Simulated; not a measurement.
# BaTe: optical spectrum from first principles

Wanted: where BaTe starts to absorb, how strongly, and its refractive index. The cell comes from an older database entry, whose edges can differ from later determinations, mostly by under a per cent.

Program: an electronic-structure code. Level of theory: DFT, PBE, plane-wave PAW, default files, scalar-relativistic, independent-particle optical response without local fields. Results are calculated unless marked as measured.

The database entry behind the starting cell differs from later determinations by our own check (about 2.5 % short), so it need not match the best structure at ambient conditions.

## Step 1: Set-up

The structure is cubic, space group Fm-3m (No. 225). The conventional cell has a = 6.820 Å, b = 6.820 Å, c = 6.820 Å, α = 90.00°, β = 90.00°, γ = 90.00°. Nearest to Ba lie 6 Te at 3.41 Å. Nearest to Te lie 6 Ba at 3.41 Å. Farther neighbours and most contacts between anions are not listed.

## Step 2: Ground state and bands

First the ground state: is it a metal or has it a gap?

This step: DFT, PBE, plane-wave PAW, default files, scalar-relativistic, ground state.

input.yaml reads:

```yaml
crystal:
  lattice:
    - [0.0, 3.41, 3.41]
    - [3.41, 0.0, 3.41]
    - [3.41, 3.41, 0.0]
  atoms:
    - { symbol: Ba, position: [0.0, 0.0, 0.0] }
    - { symbol: Te, position: [0.5, 0.5, 0.5] }
kpoints:
  mp_grid: { grid: [6, 6, 6] }
  band_path:
    path:
      - [[0.0, 0.0, 0.0], [0.5, 0.0, 0.5], [0.5, 0.25, 0.75], [0.375, 0.375, 0.75], [0.0, 0.0, 0.0], [0.5, 0.5, 0.5], [0.625, 0.25, 0.625], [0.5, 0.25, 0.75], [0.5, 0.5, 0.5], [0.375, 0.375, 0.75]]
      - [[0.625, 0.25, 0.625], [0.5, 0.0, 0.5]]
    npoints: 6
scf:
  occupations: { method: fermi_dirac, width: 0.05 }
  n_extra_bands: 6
hamiltonian:
  xc: pbe
  pseudopotentials: { kind: paw }
output:
  forces: true
  stress: true
  populations: true
  write_bands: true
  write_density: true
  write_potential: true
  elf: true
  volumetric_format: npy
```

Run with:

```sh
$ dft run input.yaml --threads 4 --pin off --max-ram 8192MiB --backend cpu --events-out ev --progress --plain --runs-dir out
```

Numbers of over 12 decimals in the logs are rounded to 6 here.

What it wrote:

```text
scf.n_extra_bands = 6 over 13 filled bands (N_el = 26.0): the run solves 19 bands
Engine: dft, x86_64-unknown-linux-gnu
Pseudopotentials: kind: paw
Pseudopotential: Ba, paw, valence charge 10, recommended cutoff 420 eV (normal), Ba.paw
Pseudopotential: Te, paw, valence charge 16, recommended cutoff 420 eV (normal), Te.paw
Functional definition: PBE
  parameter kappa = 0.804
  parameter beta = 0.066725
  exchange = pbe_x(kappa = kappa, mu = beta*pi^2/3)
  correlation = pbe_c(beta = beta)
Crystal: 2 atoms, lattice volume = 79.304 Å³
Basis set: ecut = 420 eV, 1471 PW (Γ), exchange–correlation on 72×72×72 points (8 copies of the dense FFT grid, shifted against one another)
Bands: 19, of which v1, the nominal top of the filled ones, is band 13 counted from 1 (12 counted from 0)
Symmetry: 48 space group operations
Space group: Fm-3m (ITA 225), of the structure as read, at distance tolerance 4.3e-5 Å
k-points: 16 of 216
Non-local potential: Ba, projectors of the file, l = 0: 3, l = 1: 2, l = 2: 2, l = 3: 2
Non-local potential: Te, projectors of the file, l = 0: 2, l = 1: 2, l = 2: 2, l = 3: 2
PAW form: soft (Blöchl's): semilocal exchange-correlation on the pseudo side does not see the compensation charge
PAW one-centre angular grid: Ba, 194 points (default); XC on 64 Gauss nodes
PAW one-centre angular grid: Te, 590 points (default); XC on 64 Gauss nodes
Initial density: superposition of atomic densities (neutral atoms: chi_scale 0, normalization atom), corrected by the library's trained network
Initial wavefunctions: pseudopotential atomic-orbital guess
Functional: x = pbe(κ = 0.804, μ = 0.219515), c = pbe(β = 0.066725)
SCF iter   1: F=—  HF=-12933.042594 eV  |F-HF|=—  |Δ(HF+E_count)|=         —  Δρ=7.62e-4  dr2=1.18e-3  ethr=1.77e-3  ⟨swp⟩=10.4  Hψ=2072  notcnv=0  defer=2
preconditioner: auto → none  [insulator: Δε(μ)=1.403 eV  Ē_g=11.965 eV  σ=0.050 eV  W_gap=1.00  n_scr=14 (ndim 8)  ℏωp=15.6 eV  f_vac=0.005  D(μ)=0.00/eV (n_scr^D=0)  ε∞_Penn≈2.7]
SCF iter   2: F=—  HF=-12933.041831 eV  |F-HF|=—  |Δ(HF+E_count)|=   7.63e-4  Δρ=2.15e-4  dr2=3.26e-5  ethr=4.54e-6  ⟨swp⟩=2.2  Hψ=658  notcnv=0  defer=9
SCF iter   3: F=—  HF=-12933.041867 eV  |F-HF|=—  |Δ(HF+E_count)|=   3.64e-5  Δρ=8.96e-5  dr2=4.11e-6  ethr=1.25e-7  ⟨swp⟩=2.2  Hψ=427  notcnv=0  defer=9
SCF iter   4: F=—  HF=-12933.041879 eV  |F-HF|=—  |Δ(HF+E_count)|=   1.12e-5  Δρ=1.93e-5  dr2=1.34e-7  ethr=1.58e-8  ⟨swp⟩=2.0  Hψ=405  notcnv=0  defer=9
iter 5 did not close the SCF: its close was put off for the readings that it lacked (scf_convergence_deferred on its scf_iter line)
SCF iter   5: F=-12933.041879 eV  HF=-12933.041879 eV  |F-HF|=4.88e-9  |Δ(HF+E_count)|=   5.49e-7  Δρ=1.85e-6  dr2=1.97e-9  ethr=5.14e-10  ⟨swp⟩=2.0  Hψ=435  notcnv=0  defer=9
SCF iter   6: F=-12933.041879 eV  HF=-12933.041879 eV  |F-HF|=1.26e-10  |Δ(HF+E_count)|=   5.48e-9  Δρ=2.98e-7  dr2=2.53e-11  ethr=7.59e-12  ⟨swp⟩=11.0  Hψ=2241  notcnv=0
SCF 1 converged in 6 iterations: F = -12933.041879 eV  dr2 = 2.53e-11
  greatest PAW one-centre occupation: 0.998 electrons in one spin orbital (limit 2), on the Te atom at site 1 (counted from 0), in its partial waves of l = 2
NSCF: frozen V_eff on 62 k-points
SCF converged after 6 iterations
Free energy (F): -12933.041879 eV
Harris-Foulkes:  -12933.041879 eV  (|F-HF|=1.26e-10)
Internal energy: -12933.041879 eV  (E = F + TS)
E sigma→0 (E₀):  -12933.041879 eV
Entropy (-TS):   -0.000000 eV (-0.000 meV/atom)
Fermi energy:    7.947800 eV
--- Per-component energies (eV) ---
  E_band       = -311.754605
  E_kinetic    = 351.760864
  E_local      = -1764.003939  (includes V_loc(G=0)·N_el)
  E_nonlocal   = -252.606257
  E_hartree    = 1006.118541
  E_xc         = -294.194084
  E_vxc        = -242.209417  (∫ρ·V_xc dr)
  E_paw        = -9888.868720  (= ΣΔE_a)
  E_vpaw       = -416.932779  (= ΣTr[D̂ρ^β])
  E_aug_tail   = -0.000206  (compensation charges beyond the density's cutoff)
  E_ewald      = -2091.248078
  E_smearing   = -0.000000  (= −TS)
  E_closure    = 0.000000  (closes the sum)
  Σ components = -12933.041879   (vs F -12933.041879, Δ=0.00e0)
--- Forces (eV/Å), atoms counted from 1 ---
  atom   1  Ba    -0.00000000     0.00000000     0.00000000
  atom   2  Te     0.00000000    -0.00000000     0.00000000
  max |Σ_I F_I| component: 3.29e-29 eV/Å
--- Stress (GPa, compression-positive) ---
        3.814645      -0.000000      -0.000000
       -0.000000       3.814645      -0.000000
       -0.000000      -0.000000       3.814645
  P = ⅓ Tr σ = 3.8146 GPa (38.146 kbar)
--- Band table (eV; the first three rows and the last of 16) ---
  k-point 0: bands = [... 9 lower, -2.4259, 7.2320, 7.2320, 7.2320, 10.1957, 10.1957, 10.1957, 10.5461, ... 2 higher]
  k-point 1: bands = [... 9 lower, -2.1529, 6.3955, 6.8211, 6.8211, 10.2507, 10.5491, 10.5491, 11.6390, ... 2 higher]
  k-point 2: bands = [... 9 lower, -1.6692, 5.2963, 6.2406, 6.2406, 10.6808, 11.4708, 11.4708, 13.0208, ... 2 higher]
  k-point 15: bands = [... 9 lower, -1.9783, 6.0902, 6.2171, 6.5035, 9.7659, 11.8868, 12.2437, 12.9151, ... 2 higher]
--- Löwdin populations: 2 sites ---
  site symbol       q [e]
     0     Ba      8.4446
     1     Te     17.2603
  spilling = 0.011350 (of n_electrons = 26.000000)
```

It took 2 s on 4 threads of Intel Xeon 6975P-C (Granite Rapids), shared host; peak memory 0.52 GiB.

Numbers from this step:

| Property | Result |
| --- | --- |
| free energy | -12933.0419 eV |
| Fermi energy | 7.948 eV |
| gap by band count | 1.428 eV |
| electrons | 26 |
| symmetry operations | 48 |
| pressure | 3.815 GPa |
| volume | 79.30 Å³ |
| gap on the path | 1.428 eV |
| least direct gap on the path | 1.769 eV |

There is a gap, 1.43 eV on the path, so no carriers' term is needed. The cell is left with a pressure of 3.8 GPa, as it stands unrelaxed at this level.

Electronic bands along the path, in eV, zero at the Fermi level; v1 is the highest filled band, c1 the lowest empty one:

| point | v4 | v3 | v2 | v1 | c1 | c2 | c3 | c4 |
| --- | --- | --- | --- | --- | --- | --- | --- | --- |
| Γ | -10.37 | -0.72 | -0.72 | -0.72 | 2.25 | 2.25 | 2.25 | 2.60 |
| halfway | -9.95 | -2.32 | -1.01 | -1.01 | 1.30 | 3.37 | 3.38 | 3.99 |
| X | -10.15 | -1.78 | -1.06 | -1.06 | 0.71 | 3.94 | 4.38 | 5.35 |
| halfway | -10.00 | -1.76 | -1.62 | -1.32 | 1.39 | 4.21 | 4.47 | 5.08 |
| W | -9.85 | -2.08 | -1.63 | -1.63 | 2.83 | 2.83 | 4.42 | 4.80 |
| halfway | -9.86 | -2.05 | -1.71 | -1.54 | 2.13 | 3.69 | 4.61 | 4.88 |
| K | -9.87 | -2.03 | -1.73 | -1.51 | 1.84 | 4.46 | 4.66 | 4.82 |
| halfway | -9.76 | -2.44 | -1.71 | -1.26 | 2.65 | 2.94 | 3.43 | 3.99 |
| Γ | -10.37 | -0.72 | -0.72 | -0.72 | 2.25 | 2.25 | 2.25 | 2.60 |
| halfway | -9.85 | -2.15 | -1.44 | -1.44 | 2.44 | 3.00 | 3.00 | 4.58 |
| L | -9.39 | -3.09 | -1.94 | -1.94 | 3.52 | 4.32 | 4.43 | 4.43 |
| halfway | -9.57 | -2.73 | -1.81 | -1.80 | 2.92 | 3.87 | 4.35 | 5.13 |
| U | -9.87 | -2.03 | -1.73 | -1.51 | 1.84 | 4.46 | 4.66 | 4.82 |
| halfway | -9.86 | -2.05 | -1.71 | -1.54 | 2.13 | 3.69 | 4.61 | 4.88 |
| W | -9.85 | -2.08 | -1.63 | -1.63 | 2.83 | 2.83 | 4.42 | 4.80 |
| halfway | -9.62 | -2.63 | -1.77 | -1.77 | 3.03 | 3.34 | 4.78 | 5.04 |
| L | -9.39 | -3.09 | -1.94 | -1.94 | 3.52 | 4.32 | 4.43 | 4.43 |
| halfway | -9.57 | -2.73 | -1.81 | -1.80 | 2.92 | 3.87 | 4.35 | 5.13 |
| K | -9.87 | -2.03 | -1.73 | -1.51 | 1.84 | 4.46 | 4.66 | 4.82 |
| jump to U | -9.87 | -2.03 | -1.73 | -1.51 | 1.84 | 4.46 | 4.66 | 4.82 |
| halfway | -10.06 | -1.77 | -1.41 | -1.20 | 1.06 | 4.29 | 4.78 | 5.09 |
| X | -10.15 | -1.78 | -1.06 | -1.06 | 0.71 | 3.94 | 4.38 | 5.35 |

The electronic bands as a text plot (rows in eV, shown from -8.7 to 3.0 only):

```
    2.7 |++           +   +  +++++++++ +    ++    +++      ++
    2.2 |++          + +       ++++++++       +  +
    1.7 |  ++       +   ++                     ++            ++
    1.3 |    +     +                                           +
    0.8 |     +++++                                             +
    0.3 |
   -0.2 |
   -0.7 |****                   ****
   -1.2 | *  *******         ***** ***                        ***
   -1.7 |        ***************    *****  ************   *******
   -2.2 |  ******    *****            *  **   *******  ***   *
   -2.6 |                 *****        *    **       **    **
   -3.1 |                               ****           ****
   -3.6 |
   -4.1 |
   -4.6 |
   -5.1 |
   -5.6 |
   -6.0 |
   -6.5 |
   -7.0 |
   -7.5 |
   -8.0 |
   -8.5 |
         Γ       X    W  K        Γ      L     U  W     L   K|U X
```

Valence density in the ac plane of the conventional cell at fractional y = 0.000, with atoms of Ba and Te within 0.2 Å of it. It is the smooth field of the valence electrons, not physical close to the nuclei.

Values in e/Å³, 10 rows by 16 columns, each cell a mean:
```
 1  1  1  0  0  0  1  6  8  3  1  0  0  0  1  1
 1  0  0  0  0  0  0  0  1  0  0  0  0  0  0  1
 0  0  0  0  0  0  0  0  0  0  0  0  0  0  0  0
 1  1  0  0  0  0  0  1  1  1  0  0  0  0  0  1
11  4  1  0  0  0  1  1  1  1  1  0  0  0  2  9
 8  3  1  0  0  0  1  1  1  1  1  0  0  0  1  6
 1  0  0  0  0  0  0  1  1  0  0  0  0  0  0  0
 0  0  0  0  0  0  0  0  0  0  0  0  0  0  0  0
 1  1  0  0  0  0  0  1  1  1  0  0  0  0  0  1
 1  1  1  0  0  0  2  9 11  4  1  0  0  0  1  1
```

Electrostatic potential energy in the ac plane of the conventional cell at fractional y = 0.000, with atoms of Ba and Te within 0.2 Å of it. With pseudopotentials it is smooth inside the atoms' cores, unlike the true potential.

Ten even steps from '0' (-34 eV) to '9' (31 eV), each cell a mean:
```
0024665489954665300
0135666446535666420
3356666544456666543
5566666666666666665
6666666666666666666
6666666655566666666
4466666543345666654
6446665310024666535
9735664100003566459
9845664100003566469
9635665200014566448
4356665421135666544
5566666554456666665
6666666666666666666
6666666666666666666
4556666655566666654
1245666534346666532
0025665368744665310
0014665499964665300
```

(Continued in part 2 of 2.)

[Logs are printed without paths, hosts, clocks, repeated set-up lines and the standing remarks that a program may print on its own settings, such as how far it seeks lower states.]

[Hosts, paths, dates, database ids (printed as entryN), source tags and the programs' standing remarks are cut or masked in the printed files.]
